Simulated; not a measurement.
# GaSe (P6_3/mmc): the gap up the ladder of methods, part 2 of 2

Wanted: a ladder of band gaps for GaSe (P6_3/mmc), from density functionals to G0W0.

Density functionals, hybrids and G0W0, plane waves, PAW. Known limits of the many-body steps: finite bands, screening cutoff and k mesh; no spin-orbit coupling in G0W0; d shells not analysed.

So far. Step 10 (G0W0@HSE06, 6×6×2 mesh, 1058 empty bands, screening to …): Over 11 of 14 irreducible mesh points the G0W0 gap is 2.288 eV, from k = Γ to k = (0.000, -0.500, 0.000). The HSE06 gap of this run on the mesh is 1.829 eV. Other states bound it: the two that bound the G0W0 gap lie 1.874 eV apart in HSE06, so state for state the correction is 2.288 − 1.874 = +0.414 eV, while gap against gap it is 2.288 − 1.829 = +0.459 eV.

The database entry behind the starting cell differs from later determinations by our own check (a about 0.4 % short), so it need not match the best structure at ambient conditions.

In doubt: masses and optical values from hybrid runs of this build are listed as unsure (step 10), which bears on the screening that GW takes from such a start.

**12. All levels together**

Each gap is the least one over the points named; times are wall times on shared hosts, not benchmarks. A G0W0 time includes the run's own self-consistent start. Runs with listed points see these and the mesh alone, so an edge that moves elsewhere is missed. Rows marked * are further runs, not shown as steps, whose inputs differ from the G0W0 step on the same start in the columns given; solver thresholds can differ too. Symmetry makes (0.500, 0.000, 0.000) and (0.000, -0.500, 0.000) one point.

| level | mesh | files, cutoff | bands summed, screening | points | gap (eV) | valence top | conduction bottom | least direct gap (eV) | time |
| --- | --- | --- | --- | --- | --- | --- | --- | --- | --- |
| LDA | 12×12×2 | soft_2 PAW, 420 eV | - | mesh and listed points | 0.756 | Γ | Γ | 0.756 | 4.2 s |
| PBEsol | 12×12×2 | soft_2 PAW, 420 eV | - | mesh and listed points | 0.890 | Γ | Γ | 0.890 | 2.3 s |
| PBE | 12×12×2 | soft_2 PAW, 420 eV | - | mesh and path | 0.992 | Γ | Γ | 0.992 | 6.5 s |
| PBE+SOC | 12×12×2 | soft_2 PAW, 420 eV | - | mesh and listed points | 0.968 | Γ | Γ | 0.968 | 7.5 s |
| HSE06 | 6×6×2 | soft_2 PAW, 420 eV | - | mesh and listed points | 1.829 | Γ | (0.500, 0.000, 0.000) | 1.882 | 37 s |
| PBE0 | 6×6×2 | soft_2 PAW, 420 eV | - | mesh and listed points | 2.477 | Γ | (0.500, 0.000, 0.000) | 2.499 | 33 s |
| DDH-PBE0 | 6×6×2 | soft_2 PAW, 420 eV | - | mesh and listed points | 1.730 | Γ | Γ | 1.730 | 90 s |
| G0W0@PBE* | 6×6×2 | soft_2 PAW, 420 eV | 231, 54 eV | 12 of 14 irreducible mesh points | 1.729 | Γ | (0.000, -0.500, 0.000) | 1.956 | 16 s |
| G0W0@PBE* | 6×6×2 | soft_2 PAW, 420 eV | 549, 108 eV | 11 of 14 irreducible mesh points | 1.900 | Γ | (0.000, -0.500, 0.000) | 1.977 | 38 s |
| G0W0@PBE | 6×6×2 | soft_2 PAW, 420 eV | 1116, 180 eV | 11 of 14 irreducible mesh points | 1.921 | Γ | (0.000, -0.500, 0.000) | 1.947 | 1.8 min |
| G0W0@HSE06 | 6×6×2 | soft_2 PAW, 420 eV | 1116, 180 eV | 11 of 14 irreducible mesh points | 2.288 | Γ | (0.000, -0.500, 0.000) | 2.385 | 3.8 min |
| G0W0@LDA | 6×6×2 | soft_2 PAW, 420 eV | 1116, 180 eV | 11 of 14 irreducible mesh points | 1.808 | Γ | (0.000, -0.500, 0.000) | 1.810 | 72 s |

**13. Summary of results**

```
LDA, over mesh and listed points                                    : 0.756 eV
PBEsol, over mesh and listed points                                 : 0.890 eV
PBE, over mesh and path                                             : 0.992 eV
PBE+SOC, over mesh and listed points                                : 0.968 eV
HSE06, over mesh and listed points                                  : 1.829 eV
PBE0, over mesh and listed points                                   : 2.477 eV
DDH-PBE0, over mesh and listed points                               : 1.730 eV
G0W0@PBE (1116 bands, 6×6×2), over 11 of 14 irreducible mesh points : 1.921 eV
G0W0@HSE06, over 11 of 14 irreducible mesh points                   : 2.288 eV
G0W0@LDA, over 11 of 14 irreducible mesh points                     : 1.808 eV
known limits                                                        : finite bands, screening cutoff and k mesh; no spin-orbit coupling in G0W0; d shells not analysed
```

**Reading.** The rows run from 0.756 eV (LDA) to 2.477 eV (PBE0). They differ in mesh, bands and screening cutoff of G0W0 and the points over which the gap was sought as well as in level, so only pairs that share these are like for like. PBEsol against LDA: 0.890 − 0.756 = +0.134 eV, with the same mesh, files and cutoff, and both edges at the same k points. PBE against PBEsol: 0.992 − 0.890 = +0.102 eV, with the same mesh, files and cutoff, and both edges at the same k points. PBE+SOC against PBE: 0.968 − 0.992 = −0.024 eV, with the same mesh, set of files (read in its fully relativistic form for the spin-orbit run) and cutoff, and both edges at the same k points. The spin-orbit run sees mesh and listed points alone, so its gap is an upper bound: the coupling can move an edge off these points, and the change over the zone, its sign included where it is small, is not known. PBE0 against HSE06: 2.477 − 1.829 = +0.648 eV, with the same mesh, files and cutoff, and both edges at the same k points. G0W0@HSE06 against G0W0@PBE with 1116 bands: 2.288 − 1.921 = +0.367 eV, with the same mesh, files and cutoffs, and both edges at the same k points. G0W0@LDA against G0W0@HSE06 with 1116 bands: 1.808 − 2.288 = −0.480 eV, with the same mesh, files and cutoffs, and both edges at the same k points. The dielectric-dependent hybrid took 0.127 of exact exchange, against 0.25 in PBE0. G0W0@PBE (1116 bands, 6×6×2) moves the gap of its own start on the mesh by 1.921 − 0.992 = +0.929 eV, with other states at the edges (they lie 1.033 eV apart at the start). Both edges that PBE shows over mesh and path lie at k points where levels were corrected. G0W0 has the conduction bottom at another k point than that. Levels at other points were not corrected, so a lower G0W0 gap elsewhere in the zone is not ruled out. G0W0@HSE06 moves the gap of its own start on the mesh by 2.288 − 1.829 = +0.459 eV, with other states at the edges (they lie 1.874 eV apart at the start). Both edges that HSE06 shows over mesh and listed points lie at k points where levels were corrected. Levels at other points were not corrected, so a lower G0W0 gap elsewhere in the zone is not ruled out. G0W0@LDA moves the gap of its own start on the mesh by 1.808 − 0.756 = +1.052 eV, with other states at the edges (they lie 0.854 eV apart at the start). Both edges that LDA shows over mesh and listed points lie at k points where levels were corrected. G0W0 has the conduction bottom at another k point than that. Levels at other points were not corrected, so a lower G0W0 gap elsewhere in the zone is not ruled out. What spin-orbit coupling does to the G0W0 levels was not computed, so no sum with the G0W0 gap is formed. For G0W0@PBE: from 231 bands and 54 eV to 1116 bands and 180 eV the gap moves by 1.921 − 1.729 = +0.192 eV (rung by rung 1.729, 1.900, 1.921 eV); bands and screening cutoff rise together, so their parts are not told apart. The states that bound the gap change along the series, so no limit is drawn and it is not known. The other G0W0 rows are shown at one basis each (1116 bands), so their distance from the limit is not known here. For G0W0@PBE (1116 bands, 6×6×2): the program's warnings for this run: eigensolver not converged. For G0W0@LDA: the program marks 6 of the 44 corrected levels as in doubt (Σc rises), neither edge state among them. The G0W0 runs are scalar-relativistic. One-shot GW is known to converge slowly in bands for compounds with shallow d shells. The cell holds Ga; the filling of the d shell and its place against the gap were not analysed here. No pair of G0W0 runs that differ in the mesh alone is shown (6×6×2 is a supercell whose nearest images lie 22 Å apart), so the error from the mesh is not known here. G0W0@PBE runs of this series with other atomic data on the same mesh, not shown as steps, give 1.935 eV (hard PAW, 1020 eV, 1643 bands, screening to 234 eV); where bands and cutoffs differ too, the part of the files is not isolated.

Wall times in the study that this comes from, which may hold more runs than are used here (GaSe, 8 atoms), all on 1 × NVIDIA H100 80GB HBM3 (shared by up to 3 runs) with 3 threads of AMD EPYC 7R13 (Zen 3), shared host:

| run | level | k-mesh | cutoff | empty bands | screening cutoff | frequencies | wall time |
| --- | --- | --- | --- | --- | --- | --- | --- |
| SCF and bands | PBE | 12×12×2 | 420 eV | – | – | – | 6.5 s |
| G0W0 | PBE | 6×6×2 | 420 eV | 1058 | 180 eV | contour deformation | 1.8 min |
| SCF and bands | HSE06 | 6×6×2 | 420 eV | – | – | – | 37 s |
| SCF and bands | PBE, spin-orbit | 12×12×2 | 420 eV | – | – | – | 7.5 s |
| G0W0 | PBE | 6×6×2 | 420 eV | 173 | 54 eV | contour deformation | 16 s |
| G0W0 | PBE | 6×6×2 | 420 eV | 491 | 108 eV | contour deformation | 38 s |
| G0W0 | HSE06 | 6×6×2 | 420 eV | 1058 | 180 eV | contour deformation | 3.8 min |
| G0W0 | PBE | 6×6×2 | 1020 eV | 1569 | 234 eV | contour deformation | 3.5 min |
| SCF and bands | PBE0 | 6×6×2 | 420 eV | – | – | – | 33 s |
| SCF and bands | LDA | 12×12×2 | 420 eV | – | – | – | 4.2 s |
| SCF and bands | PBEsol | 12×12×2 | 420 eV | – | – | – | 2.3 s |
| G0W0 | LDA | 6×6×2 | 420 eV | 1058 | 180 eV | contour deformation | 72 s |
| SCF and bands | dielectric-dependent PBE0 | 6×6×2 | 420 eV | – | – | – | 90 s |

[Paths, hosts, dates, memory and timing lines, banners, echoed tables and standing remarks are left out of the program output.]

[Logs are printed without paths, hosts, clocks, repeated set-up lines and the standing remarks that a program may print on its own settings, such as how far it seeks lower states.]

[Runs of the session that timed out or met a known fault of the program may be left out.]

[Cells called generated may have been cut or substituted from an entry of the Crystallography Open Database or the Materials Project.]

[Hosts, paths, dates, database ids (printed as entryN), source tags and the programs' standing remarks are cut or masked in the printed files.]

[Where an RPA ε∞ is given, it is that of the G0W0 mesh and is not shown converged in it. Names of k-points follow the symmetry that the program found, which can be lower than the space group named. Band edges on a path are those of the sampled points; other points can move an edge, and change direct to indirect where valleys lie close.]

[Hybrid gaps are those of their k-mesh and are not shown converged in it.]
